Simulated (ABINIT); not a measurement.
Two runs on ZnSe (Stilleite).

Symmetry: F-43m, No. 216, cubic system. Conventional cell: a = 5.668 Å, b = 5.668 Å, c = 5.668 Å, α = 90.00°, β = 90.00°, γ = 90.00°. Zn has 4 Se at 2.45 Å nearest. Se has 4 Zn at 2.45 Å nearest. Farther neighbours and most contacts between anions are not listed.

```xyz
2
Lattice="0.0000 2.8338 2.8338 2.8338 0.0000 2.8338 2.8338 2.8338 0.0000" Properties=species:S:1:pos:R:3 pbc="T T T"
Zn    0.0000    0.0000    0.0000
Se    1.4169    1.4169    1.4169
```

The cell and positions come from the Crystallography Open Database and are kept as given unless a step says otherwise.

The first (ABINIT, G0W0 on PBE, norm-conserving files, 4×4×4 mesh, 141 bands, screening to 163.3 eV, Godby-Needs plasmon pole) moved the gap on the mesh from 1.29 eV to 2.01 eV.

**Question.** What gap does the second give (ABINIT, evGW on PBE, norm-conserving files, 4×4×4 mesh, 141 bands, screening to 163.3 eV, Godby-Needs plasmon pole, carried to self-consistency)?

2.35 eV, that is +0.34 eV from the first. Updating W too weakens the screening and widens the gap further.

The 4×4×4 mesh is coarse for this cell, which bears on the long-range parts of exchange and screening.

In the updated screening the q = 0 part is built from Kohn-Sham bands under a rigid shift, the other q from the quasiparticle levels.

Measured cost of this study's runs, whether or not they are used above (ABINIT, PBE, ZnSe, 2 atoms, cutoff 48 Ha), all on 8 MPI ranks of Intel Xeon Platinum 8488C (Sapphire Rapids), shared host:

| run | k-mesh | bands | screening cutoff | frequencies | runs | wall time |
| --- | --- | --- | --- | --- | --- | --- |
| SCF | 6×6×6 | – | – | – | 1 | 17 s |
| states at fixed density | 4×4×4 | 149 | – | – | 1 | 96 s |
| screening | 4×4×4 | 141 | 6 Ha | plasmon pole | 1 | 45 s |
| G0W0 self-energy | 4×4×4 | 141 | 6 Ha | plasmon pole | 1 | 5.5 s |
| screening, one cycle | 4×4×4 | 141 | 6 Ha | plasmon pole | 6 | 9.6 to 35 s each |
| evGW self-energy, one cycle | 4×4×4 | 141 | 6 Ha | plasmon pole | 3 | 1.7 to 2.2 min each |

Each time is that of one step. Some steps read the files of earlier runs, which need not all be listed here.

[Paths, hosts, dates, memory and timing lines, banners, echoed tables and standing remarks are left out of the program output.]

[Logs are printed without paths, hosts, clocks, repeated set-up lines and the standing remarks that a program may print on its own settings, such as how far it seeks lower states.]

[Runs of the session that timed out or met a known fault of the program may be left out.]

[Hosts, paths, dates, database ids (printed as entryN), source tags and the programs' standing remarks are cut or masked in the printed files.]

[G0W0 gaps are taken among the corrected bands and points alone; a level outside them can change the order at an edge.]

[Where the unnamed code stands beside ABINIT at settings called matched, ABINIT's density can come from a denser mesh and the files from another edition; pairs whose starting gaps differed by over 0.03 eV were left out, so agreement reads better than it is.]
